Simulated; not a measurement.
## Pb_Ga (−1) in a 72-atom cell of GaN (P6_3mc)

How does the lattice of GaN (P6_3mc) respond to Pb_Ga at charge −1, and which states lie at the filling edge? The model is a cell of 72 host atoms with 1 Ga taken out and 1 Pb put in.

Calculated with an electronic-structure code; plane-wave PAW DFT, r2SCAN; relaxation and single points of a defect supercell at fixed charge in a uniform background.

## 1. Set-up

The cell holds 72 atoms: 35 Ga, 36 N and 1 Pb. Its edges and angles: a = 9.550 Å, b = 9.550 Å, c = 10.368 Å, α = 90.0°, β = 90.0°, γ = 120.0°. It derives from GaN (space group P6_3mc). Nearest the centre at fractional (0.444, 0.556, 0.500): Pb34 at 0.00 Å, N11 at 1.95 Å, N43 at 1.95 Å, N35 at 1.95 Å, N40 at 1.95 Å, Ga9 at 3.18 Å, Ga13 at 3.18 Å, Ga41 at 3.18 Å. The cell carries charge −1.

Structure file:

```xyz
72
Lattice="9.5498 0.0000 0.0000 -4.7749 8.2704 0.0000 0.0000 0.0000 10.3677" Properties=species:S:1:pos:R:3 pbc="T T T"
Ga    1.5916    0.9189    2.5873
Ga    0.0000    1.8379    5.1792
N     1.5916    0.9189    4.5405
N     0.0000    1.8379    1.9486
Ga    1.5916    0.9189    7.7711
Ga    0.0000    1.8379   10.3630
N     1.5916    0.9189    9.7243
N     0.0000    1.8379    7.1324
Ga    0.0000    3.6757    2.5873
Ga   -1.5916    4.5947    5.1792
N     0.0000    3.6757    4.5405
N    -1.5916    4.5947    1.9486
Ga    0.0000    3.6757    7.7711
Ga   -1.5916    4.5947   10.3630
N     0.0000    3.6757    9.7243
N    -1.5916    4.5947    7.1324
Ga   -1.5916    6.4325    2.5873
Ga   -3.1833    7.3515    5.1792
N    -1.5916    6.4325    4.5405
N    -3.1833    7.3515    1.9486
Ga   -1.5916    6.4325    7.7711
Ga   -3.1833    7.3515   10.3630
N    -1.5916    6.4325    9.7243
N    -3.1833    7.3515    7.1324
Ga    4.7749    0.9189    2.5873
Ga    3.1833    1.8379    5.1792
N     4.7749    0.9189    4.5405
N     3.1833    1.8379    1.9486
Ga    4.7749    0.9189    7.7711
Ga    3.1833    1.8379   10.3630
N     4.7749    0.9189    9.7243
N     3.1833    1.8379    7.1324
Ga    3.1833    3.6757    2.5873
Pb    1.5916    4.5947    5.1792
N     3.1833    3.6757    4.5405
N     1.5916    4.5947    1.9486
Ga    3.1833    3.6757    7.7711
Ga    1.5916    4.5947   10.3630
N     3.1833    3.6757    9.7243
N     1.5916    4.5947    7.1324
Ga    1.5916    6.4325    2.5873
Ga    0.0000    7.3515    5.1792
N     1.5916    6.4325    4.5405
N     0.0000    7.3515    1.9486
Ga    1.5916    6.4325    7.7711
Ga    0.0000    7.3515   10.3630
N     1.5916    6.4325    9.7243
N     0.0000    7.3515    7.1324
Ga    7.9582    0.9189    2.5873
Ga    6.3665    1.8379    5.1792
N     7.9582    0.9189    4.5405
N     6.3665    1.8379    1.9486
Ga    7.9582    0.9189    7.7711
Ga    6.3665    1.8379   10.3630
N     7.9582    0.9189    9.7243
N     6.3665    1.8379    7.1324
Ga    6.3665    3.6757    2.5873
Ga    4.7749    4.5947    5.1792
N     6.3665    3.6757    4.5405
N     4.7749    4.5947    1.9486
Ga    6.3665    3.6757    7.7711
Ga    4.7749    4.5947   10.3630
N     6.3665    3.6757    9.7243
N     4.7749    4.5947    7.1324
Ga    4.7749    6.4325    2.5873
Ga    3.1833    7.3515    5.1792
N     4.7749    6.4325    4.5405
N     3.1833    7.3515    1.9486
Ga    4.7749    6.4325    7.7711
Ga    3.1833    7.3515   10.3630
N     4.7749    6.4325    9.7243
N     3.1833    7.3515    7.1324
```

The host's dielectric constants go in as inputs: (5.83, 5.83, 6.02) for the electrons alone, (10.10, 10.10, 11.19) with the ions, computed on the host (DFPT, PBEsol, on the r2SCAN cell), and a cell off the functional's own equilibrium shifts the ionic part.

The cell's shortest repeat is 9.5 Å.

## 2. Relaxing the atoms, r2SCAN

Random displacements of about 0.05 Å break the site symmetry at the start, so that the relaxation can reach a distorted minimum if there is one. Forces are taken at one point at (¼, ¼, ¼). The cell holds 1 electron more than the neutral one, with a uniform background that keeps it neutral on the whole.

qm1.relax/input.yaml reads:

```yaml
crystal:
  lattice:
    - [9.54981763, 0.0, 0.0]
    - [-4.77490882, 8.27038467, 0.0]
    - [0.0, 0.0, 10.36766323]
  atoms:
    - { symbol: Ga, position: [0.22222222, 0.11111111, 0.24955312] }
    - { symbol: Ga, position: [0.11111111, 0.22222222, 0.49955312] }
    - { symbol: "N", position: [0.22222222, 0.11111111, 0.43794688] }
    - { symbol: "N", position: [0.11111111, 0.22222222, 0.18794688] }
    - { symbol: Ga, position: [0.22222222, 0.11111111, 0.74955312] }
    - { symbol: Ga, position: [0.11111111, 0.22222222, 0.99955312] }
    - { symbol: "N", position: [0.22222222, 0.11111111, 0.93794688] }
    - { symbol: "N", position: [0.11111111, 0.22222222, 0.68794688] }
    - { symbol: Ga, position: [0.22222222, 0.44444444, 0.24955312] }
    - { symbol: Ga, position: [0.11111111, 0.55555556, 0.49955312] }
    - { symbol: "N", position: [0.22222222, 0.44444444, 0.43794688] }
    - { symbol: "N", position: [0.11111111, 0.55555556, 0.18794688] }
    - { symbol: Ga, position: [0.22222222, 0.44444444, 0.74955312] }
    - { symbol: Ga, position: [0.11111111, 0.55555556, 0.99955312] }
    - { symbol: "N", position: [0.22222222, 0.44444444, 0.93794688] }
    - { symbol: "N", position: [0.11111111, 0.55555556, 0.68794688] }
    - { symbol: Ga, position: [0.22222222, 0.77777778, 0.24955312] }
    - { symbol: Ga, position: [0.11111111, 0.88888889, 0.49955312] }
    - { symbol: "N", position: [0.22222222, 0.77777778, 0.43794688] }
    - { symbol: "N", position: [0.11111111, 0.88888889, 0.18794688] }
    - { symbol: Ga, position: [0.22222222, 0.77777778, 0.74955312] }
    - { symbol: Ga, position: [0.11111111, 0.88888889, 0.99955312] }
    - { symbol: "N", position: [0.22222222, 0.77777778, 0.93794688] }
    - { symbol: "N", position: [0.11111111, 0.88888889, 0.68794688] }
    - { symbol: Ga, position: [0.55555556, 0.11111111, 0.24955312] }
    - { symbol: Ga, position: [0.44444444, 0.22222222, 0.49955312] }
    - { symbol: "N", position: [0.55555556, 0.11111111, 0.43794688] }
    - { symbol: "N", position: [0.44444444, 0.22222222, 0.18794688] }
    - { symbol: Ga, position: [0.55555556, 0.11111111, 0.74955312] }
    - { symbol: Ga, position: [0.44444444, 0.22222222, 0.99955312] }
    - { symbol: "N", position: [0.55555556, 0.11111111, 0.93794688] }
    - { symbol: "N", position: [0.44444444, 0.22222222, 0.68794688] }
    - { symbol: Ga, position: [0.55555556, 0.44444444, 0.24955312] }
    - { symbol: Pb, position: [0.44444444, 0.55555556, 0.49955312] }
    - { symbol: "N", position: [0.55555556, 0.44444444, 0.43794688] }
    - { symbol: "N", position: [0.44444444, 0.55555556, 0.18794688] }
    - { symbol: Ga, position: [0.55555556, 0.44444444, 0.74955312] }
    - { symbol: Ga, position: [0.44444444, 0.55555556, 0.99955312] }
    - { symbol: "N", position: [0.55555556, 0.44444444, 0.93794688] }
    - { symbol: "N", position: [0.44444444, 0.55555556, 0.68794688] }
    - { symbol: Ga, position: [0.55555556, 0.77777778, 0.24955312] }
    - { symbol: Ga, position: [0.44444444, 0.88888889, 0.49955312] }
    - { symbol: "N", position: [0.55555556, 0.77777778, 0.43794688] }
    - { symbol: "N", position: [0.44444444, 0.88888889, 0.18794688] }
    - { symbol: Ga, position: [0.55555556, 0.77777778, 0.74955312] }
    - { symbol: Ga, position: [0.44444444, 0.88888889, 0.99955312] }
    - { symbol: "N", position: [0.55555556, 0.77777778, 0.93794688] }
    - { symbol: "N", position: [0.44444444, 0.88888889, 0.68794688] }
    - { symbol: Ga, position: [0.88888889, 0.11111111, 0.24955312] }
    - { symbol: Ga, position: [0.77777778, 0.22222222, 0.49955312] }
    - { symbol: "N", position: [0.88888889, 0.11111111, 0.43794688] }
    - { symbol: "N", position: [0.77777778, 0.22222222, 0.18794688] }
    - { symbol: Ga, position: [0.88888889, 0.11111111, 0.74955312] }
    - { symbol: Ga, position: [0.77777778, 0.22222222, 0.99955312] }
    - { symbol: "N", position: [0.88888889, 0.11111111, 0.93794688] }
    - { symbol: "N", position: [0.77777778, 0.22222222, 0.68794688] }
    - { symbol: Ga, position: [0.88888889, 0.44444444, 0.24955312] }
    - { symbol: Ga, position: [0.77777778, 0.55555556, 0.49955312] }
    - { symbol: "N", position: [0.88888889, 0.44444444, 0.43794688] }
    - { symbol: "N", position: [0.77777778, 0.55555556, 0.18794688] }
    - { symbol: Ga, position: [0.88888889, 0.44444444, 0.74955312] }
    - { symbol: Ga, position: [0.77777778, 0.55555556, 0.99955312] }
    - { symbol: "N", position: [0.88888889, 0.44444444, 0.93794688] }
    - { symbol: "N", position: [0.77777778, 0.55555556, 0.68794688] }
    - { symbol: Ga, position: [0.88888889, 0.77777778, 0.24955312] }
    - { symbol: Ga, position: [0.77777778, 0.88888889, 0.49955312] }
    - { symbol: "N", position: [0.88888889, 0.77777778, 0.43794688] }
    - { symbol: "N", position: [0.77777778, 0.88888889, 0.18794688] }
    - { symbol: Ga, position: [0.88888889, 0.77777778, 0.74955312] }
    - { symbol: Ga, position: [0.77777778, 0.88888889, 0.99955312] }
    - { symbol: "N", position: [0.88888889, 0.77777778, 0.93794688] }
    - { symbol: "N", position: [0.77777778, 0.88888889, 0.68794688] }
  host:
    repeats: [3, 3, 2]
    atoms:
      - { symbol: Ga, position: [0.66666667, 0.33333333, 0.49910624] }
      - { symbol: Ga, position: [0.33333333, 0.66666667, 0.99910624] }
      - { symbol: "N", position: [0.66666667, 0.33333333, 0.87589376] }
      - { symbol: "N", position: [0.33333333, 0.66666667, 0.37589376] }
total_charge: -1
basis:
  ecutwfc: 500
  xc_grid: 2
hamiltonian:
  xc: r2scan
  pseudopotentials: { kind: paw, paw: { folder: soft_1 } }
kpoints:
  mp_grid: { grid: [1, 1, 1], shift: [0.25, 0.25, 0.25] }
scf:
  occupations: { method: fixed }
  max_iter: 100
output:
  forces: true
  charged_corrections:
    epsilon: [5.83, 5.83, 6.02]
    static_epsilon: [10.1, 10.1, 11.19]
    defect_position: [0.444444, 0.555556, 0.499553]
relax:
  f_tol: 0.02
  max_steps: 80
  random_displacement: { amplitude: 0.05, seed: 2140 }
checkpoint:
  write: "../qm1.relax.run"
  compress: false
  write_wavefunctions: true
  write_every: 100000
```

Run with:

```console
dft run input.yaml --threads 4 --pin off --max-ram 15073MiB --backend cpu --events-out ev --progress --plain --runs-dir out
```

Numbers of over 12 decimals in the logs are rounded to 6 here.

Log:

```text
[... repeated set-up lines and file paths are left out, and long positions are rounded to six places ...]
Engine: dft, aarch64-unknown-linux-gnu
Pseudopotentials: kind: paw
Pseudopotential: Ga, paw, valence charge 13, recommended cutoff 500 eV (meta_gga), soft_1/Ga.paw
Pseudopotential: N, paw, valence charge 5, recommended cutoff 500 eV (meta_gga), soft_1/N.paw
Pseudopotential: Pb, paw, valence charge 14, recommended cutoff 500 eV (meta_gga), soft_1/Pb.paw
Functional definition: r2SCAN
  parameter k0 = 0.174
  parameter k1 = 0.065
  parameter a1 = 4.9479
  exchange = r2scan_x(k0 = k0, k1 = k1, a1 = a1)
  correlation = r2scan_c
Crystal: 72 atoms, lattice volume = 818.845 Å³
Basis set: ecut = 500 eV, 20899 PW (Γ), exchange–correlation on 144×144×160 points (8 copies of the dense FFT grid, shifted against one another)
Bands: 397, of which v1, the nominal top of the filled ones, is band 325 counted from 1 (324 counted from 0)
Symmetry: 1 space group operations
k-points: 1
Non-local potential: Ga, projectors of the file, l = 0: 2, l = 1: 2, l = 2: 3, l = 3: 1
Non-local potential: N, projectors of the file, l = 0: 2, l = 1: 2, l = 2: 1
Non-local potential: Pb, projectors of the file, l = 0: 2, l = 1: 2, l = 2: 2, l = 3: 1
PAW form: soft (Blöchl's): semilocal exchange-correlation on the pseudo side does not see the compensation charge
PAW frozen core: Ga, regenerated for the run's functional (the file was generated under x = pbe(κ = 0.804, μ = 0.219515), c = pbe(β = 0.066725))
PAW frozen core: N, regenerated for the run's functional (the file was generated under x = pbe(κ = 0.804, μ = 0.219515), c = pbe(β = 0.066725))
PAW frozen core: Pb, regenerated for the run's functional (the file was generated under x = pbe(κ = 0.804, μ = 0.219515), c = pbe(β = 0.066725))
PAW one-centre angular grid: Ga, 590 points (default); XC on 160 Gauss nodes
PAW one-centre angular grid: N, 302 points (default); XC on 160 Gauss nodes
PAW one-centre angular grid: Pb, 590 points (default); XC on 160 Gauss nodes
Initial density: superposition of atomic densities (chi_scale 0.1, normalization cell, long waves kept (reshape's long-wave potential 0.23 eV rms))
Initial wavefunctions: pseudopotential atomic-orbital guess
Functional: x = r2scan, c = r2scan; τ floored in thin density (d = 2e-4 eV/Å³)
SCF iter   1: F=—  HF=-158479.352458 eV  |F-HF|=—  |Δ(HF+E_count)|=         —  Δρ=1.13e-1  dr2=9.44e1  dr2_τ=1.08e1  ethr=3.10e-3  ⟨swp⟩=5.0  Hψ=1141  notcnv=0  defer=66
preconditioner: auto → Resta (q_TF=auto, 2.625 Å⁻¹)  ε∞=4.5  [insulator: Δε(μ)=0.788 eV  Ē_g=17.797 eV  n_scr=236 (ndim 8)  ℏωp=33.1 eV  f_vac=0.000  ε∞_Penn≈4.5]
SCF iter   2: F=—  HF=-158460.128395 eV  |F-HF|=—  |Δ(HF+E_count)|=    1.92e1  Δρ=5.00e-2  dr2=1.23e1  dr2_τ=1.42e0  ethr=3.10e-3  ⟨swp⟩=4.0  Hψ=768  notcnv=0  defer=70
SCF iter   3: F=—  HF=-158461.466222 eV  |F-HF|=—  |Δ(HF+E_count)|=    1.34e0  Δρ=1.80e-2  dr2=1.91e0  dr2_τ=1.31e-1  ethr=1.89e-3  ⟨swp⟩=3.0  Hψ=448  notcnv=0  defer=69
SCF iter   4: F=—  HF=-158461.391075 eV  |F-HF|=—  |Δ(HF+E_count)|=   7.51e-2  Δρ=3.05e-3  dr2=7.33e-2  dr2_τ=6.28e-3  ethr=2.94e-4  ⟨swp⟩=4.0  Hψ=760  notcnv=0  defer=70
SCF iter   5: F=—  HF=-158461.420020 eV  |F-HF|=—  |Δ(HF+E_count)|=   2.89e-2  Δρ=2.40e-3  dr2=2.76e-2  dr2_τ=1.60e-3  ethr=1.13e-5  ⟨swp⟩=4.0  Hψ=661  notcnv=0  defer=70
SCF iter   6: F=—  HF=-158461.411479 eV  |F-HF|=—  |Δ(HF+E_count)|=   8.54e-3  Δρ=3.83e-4  dr2=1.62e-3  dr2_τ=9.25e-5  ethr=4.24e-6  ⟨swp⟩=3.0  Hψ=660  notcnv=0  defer=70
SCF iter   7: F=—  HF=-158461.411769 eV  |F-HF|=—  |Δ(HF+E_count)|=   2.90e-4  Δρ=1.12e-4  dr2=8.14e-5  dr2_τ=4.06e-6  ethr=2.50e-7  ⟨swp⟩=2.0  Hψ=723  notcnv=0  defer=70
SCF iter   8: F=—  HF=-158461.411882 eV  |F-HF|=—  |Δ(HF+E_count)|=   1.13e-4  Δρ=5.22e-5  dr2=1.96e-5  dr2_τ=1.99e-6  ethr=1.54e-9  ⟨swp⟩=6.0  Hψ=1492  notcnv=0
SCF iter   9: F=-158461.411883 eV  HF=-158461.411888 eV  |F-HF|=4.90e-6  |Δ(HF+E_count)|=   5.34e-6  Δρ=2.69e-5  dr2=6.03e-6  dr2_τ=7.83e-7  ethr=1.54e-9  ⟨swp⟩=6.0  Hψ=1394  notcnv=0
SCF 1 converged in 9 iterations: F = -158461.411883 eV  dr2 = 6.03e-6
  greatest PAW one-centre occupation: 0.994 electrons in one spin orbital (limit 2), on the Ga atom at site 37 (counted from 0), in its partial waves of l = 2
relax step   1: F+E_penalty+E_count = -158461.41188267 eV  Δ(F+E_penalty+E_count) = +0.000e0 eV  max|allowed force component| = 7.256e0 eV/Å  Δτ_max = 0.0000 Å  (9 SCF iters, dr2 threshold 1.00e-5 eV, accepted)
[...]
relax step   2: F+E_penalty+E_count = -158465.42262700 eV  Δ(F+E_penalty+E_count) = -4.011e0 eV  max|allowed force component| = 3.131e0 eV/Å  Δτ_max = 0.1977 Å  (7 SCF iters, dr2 threshold 1.00e-4 eV, accepted)
relax step   3: F+E_penalty+E_count = -158466.95831790 eV  Δ(F+E_penalty+E_count) = -1.536e0 eV  max|allowed force component| = 1.593e0 eV/Å  Δτ_max = 0.2000 Å  (6 SCF iters, dr2 threshold 1.00e-4 eV, accepted)
relax step   4: F+E_penalty+E_count = -158467.23854114 eV  Δ(F+E_penalty+E_count) = -2.802e-1 eV  max|allowed force component| = 4.308e-1 eV/Å  Δτ_max = 0.2000 Å  (6 SCF iters, dr2 threshold 1.00e-4 eV, accepted)
relax step   5: F+E_penalty+E_count = -158467.27596443 eV  Δ(F+E_penalty+E_count) = -3.742e-2 eV  max|allowed force component| = 3.485e-1 eV/Å  Δτ_max = 0.0836 Å  (6 SCF iters, dr2 threshold 1.36e-5 eV, accepted)
relax step   6: F+E_penalty+E_count = -158467.29183065 eV  Δ(F+E_penalty+E_count) = -1.587e-2 eV  max|allowed force component| = 1.261e-1 eV/Å  Δτ_max = 0.0766 Å  (6 SCF iters, dr2 threshold 8.88e-6 eV, accepted)
relax step   7: F+E_penalty+E_count = -158467.30025902 eV  Δ(F+E_penalty+E_count) = -8.428e-3 eV  max|allowed force component| = 1.193e-1 eV/Å  Δτ_max = 0.0290 Å  (6 SCF iters, dr2 threshold 2.08e-6 eV, accepted)
relax step   8: F+E_penalty+E_count = -158467.30011225 eV  Δ(F+E_penalty+E_count) = +1.468e-4 eV  max|allowed force component| = 1.682e-1 eV/Å  Δτ_max = 0.0260 Å  (6 SCF iters, dr2 threshold 1.87e-6 eV, rejected (line search))
relax step   9: F+E_penalty+E_count = -158467.30025967 eV  Δ(F+E_penalty+E_count) = -6.507e-7 eV  max|allowed force component| = 1.194e-1 eV/Å  Δτ_max = 0.0000 Å  (8 SCF iters, accepted)
relax step  10: F+E_penalty+E_count = -158467.30012255 eV  Δ(F+E_penalty+E_count) = +1.371e-4 eV  max|allowed force component| = 1.687e-1 eV/Å  Δτ_max = 0.0259 Å  (5 SCF iters, dr2 threshold 1.28e-5 eV, rejected (line search))
[...]
relax step  11: F+E_penalty+E_count = -158467.30192181 eV  Δ(F+E_penalty+E_count) = -1.662e-3 eV  max|allowed force component| = 1.159e-2 eV/Å  Δτ_max = 0.0108 Å  (7 SCF iters, accepted)
NSCF: frozen V_eff on 1 k-points
the band table was solved once a step of the walk had ended and its energy, with any forces and stress, was formed, with the checks that follow a solve (1529 applications of the Hamiltonian). They found nothing against the state; [...]
iter 1 solved again at ethr=5.62e-12 eV; its pass at ethr=3.10e-3 eV (dr2=3.66e-8 eV) is discarded
SCF iter   1: F=—  HF=-158467.301922 eV  |F-HF|=—  |Δ(HF+E_count)|=         —  Δρ=2.16e-6  dr2=3.66e-8  dr2_τ=3.77e-9  ethr=5.62e-12  ⟨swp⟩=2.0  Hψ=1427  notcnv=0
SCF iter   2: F=-158467.301922 eV  HF=-158467.301922 eV  |F-HF|=1.34e-9  |Δ(HF+E_count)|=   6.61e-9  Δρ=8.61e-7  dr2=6.00e-9  dr2_τ=7.42e-10  ethr=5.62e-12  ⟨swp⟩=4.0  Hψ=1051  notcnv=0
SCF 12 converged in 2 iterations: F = -158467.301922 eV  dr2 = 6.00e-9
NSCF: frozen V_eff on 1 k-points
the band table was solved once a step of the walk had ended and its energy, with any forces and stress, was formed, with the checks that follow a solve (1127 applications of the Hamiltonian). They found nothing against the state; [...]
SCF converged after 2 iterations
Free energy (F): -158467.301922 eV
Harris-Foulkes:  -158467.301922 eV  (|F-HF|=1.34e-9)
Internal energy: -158467.301922 eV  (E = F + TS)
E sigma→0 (E₀):  -158467.301922 eV
Fermi energy:    11.537432 eV
--- Per-component energies (eV) ---
  E_band       = -403.953751
  E_kinetic    = 8877.417727
  E_local      = -50550.121360  (includes V_loc(G=0)·N_el)
  E_nonlocal   = -1510.603797
  E_hartree    = 31891.815641
  E_xc         = -4327.587865
  E_vxc        = -5163.539494  (∫ρ·V_xc dr)
  E_paw        = -85502.224677  (= ΣΔE_a)
  E_vpaw       = -16124.715522  (= ΣTr[D̂ρ^β])
  E_aug_tail   = 0.000910  (compensation charges beyond the density's cutoff)
  E_vtau       = 283.976939  (kinetic-family band-sum trace: ∫τ·v_τ [+ j·A + Jᵃ·Aᵃ] dr)
  E_ewald      = -57323.042183
  E_core_change = -22.956318  (= ΣΔE_core)
  E_smearing   = -0.000000  (= −TS)
  E_closure    = 0.000000  (closes the sum)
  E_deformation_potential = -18.327354  (in the stress; not in F)
  Σ components = -158467.301922   (vs F -158467.301922, Δ=0.00e0)
--- Forces (eV/Å), atoms counted from 1 ---
  atom   1  Ga     0.00026087    -0.00141417    -0.00324151
  atom   2  Ga     0.00334188    -0.00196886     0.00202404
  [... 6 atoms left out ...]
  atom   9  Ga    -0.00084275    -0.00023588    -0.00485697
  [... 1 atom left out ...]
  atom  11  N     -0.00303170    -0.00189950     0.00373213
  [... 1 atom left out ...]
  atom  13  Ga     0.00350333     0.00187677     0.00193143
  [... 19 atoms left out ...]
  atom  33  Ga     0.00047830    -0.00047107    -0.00522934
  atom  34  Pb     0.00094096    -0.00166981     0.00675235
  atom  35  N      0.00181626    -0.00182337     0.00447909
  [... 4 atoms left out ...]
  atom  40  N      0.00038556    -0.00137593     0.00019514
  atom  41  Ga    -0.00027478     0.00083601    -0.00441896
  [... 1 atom left out ...]
  atom  43  N     -0.00034705     0.00458487     0.00231257
  [... 1 atom left out ...]
  atom  45  Ga    -0.00000377    -0.00380441     0.00189342
  [... 27 atoms left out ...]
  max |Σ_I F_I| component: 5.68e-3 eV/Å
--- Charged-cell corrections in eV (Makov–Payne, q = -1.000 e, ε = [10.100, 10.100, 11.190]) ---
  F (periodic)     = -158467.301922  (uncorrected; the corrections below are reported, never added to it)
  E_corr1          = +0.209877  (monopole, q²α_M/2ε̄L, of the cell on which ε is isotropic)
  F Makov-Payne    = -158467.092045  (F + E_corr1; no measured alignment; for a localised charge, not one spread in a band: unchecked)
  no potential alignment in this run, which stands beside a crystal: run the host's input off dft write-host-input, and read the two finished runs by dft place-levels (neither reads a slab, a wire or a sheet, whose cell leaves a vacuum)
--- Band table (eV) ---
  k-point 0: bands = ["-6.9778", "-6.7923", "-6.7359", "-6.6796", [... 389 left out ...] "18.9922", "19.0222", "19.0875", "19.1761"]
--- Relaxed structure (11 steps of the walk, 9 accepted, 0 SCFs on fresh bases) ---
  F+E_penalty+E_count = -158467.30192181 eV   max|allowed force component| = 1.159e-2 eV/Å
  atoms:
    - { symbol: Ga, position: [0.221483, 0.109703, 0.250034] }
    - { symbol: Ga, position: [0.108229, 0.221394, 0.497840] }
    [... 6 atoms left out ...]
    - { symbol: Ga, position: [0.220401, 0.442875, 0.240224] }
    [... 1 atom left out ...]
    - { symbol: N, position: [0.192674, 0.429579, 0.422300] }
    [... 1 atom left out ...]
    - { symbol: Ga, position: [0.215680, 0.440663, 0.760216] }
    [... 19 atoms left out ...]
    - { symbol: Ga, position: [0.555844, 0.442845, 0.240249] }
    - { symbol: Pb, position: [0.442960, 0.555154, 0.514669] }
    - { symbol: N, position: [0.568174, 0.430628, 0.422661] }
    [... 4 atoms left out ...]
    - { symbol: N, position: [0.443973, 0.554817, 0.762032] }
    - { symbol: Ga, position: [0.555768, 0.778203, 0.240325] }
    [... 1 atom left out ...]
    - { symbol: N, position: [0.568806, 0.805489, 0.422508] }
    [... 1 atom left out ...]
    - { symbol: Ga, position: [0.558067, 0.783120, 0.760217] }
    [... 27 atoms left out ...]
```

The job ended after 4.9 min (4 threads of Arm Neoverse V2, shared host; peak memory 2.8 GiB).

[end of part 1 of 2]

[Logs are printed without paths, hosts, clocks, repeated set-up lines and the standing remarks that a program may print on its own settings, such as how far it seeks lower states.]

[Hosts, paths, dates, database ids (printed as entryN), source tags and the programs' standing remarks are cut or masked in the printed files.]

[A defect's name tells the site on which it was built; relaxed atoms can leave that site.]

[For some hosts the program warned that the k-mesh of the response run may be too coarse for force constants and the static dielectric constant; such warnings are not shown here.]
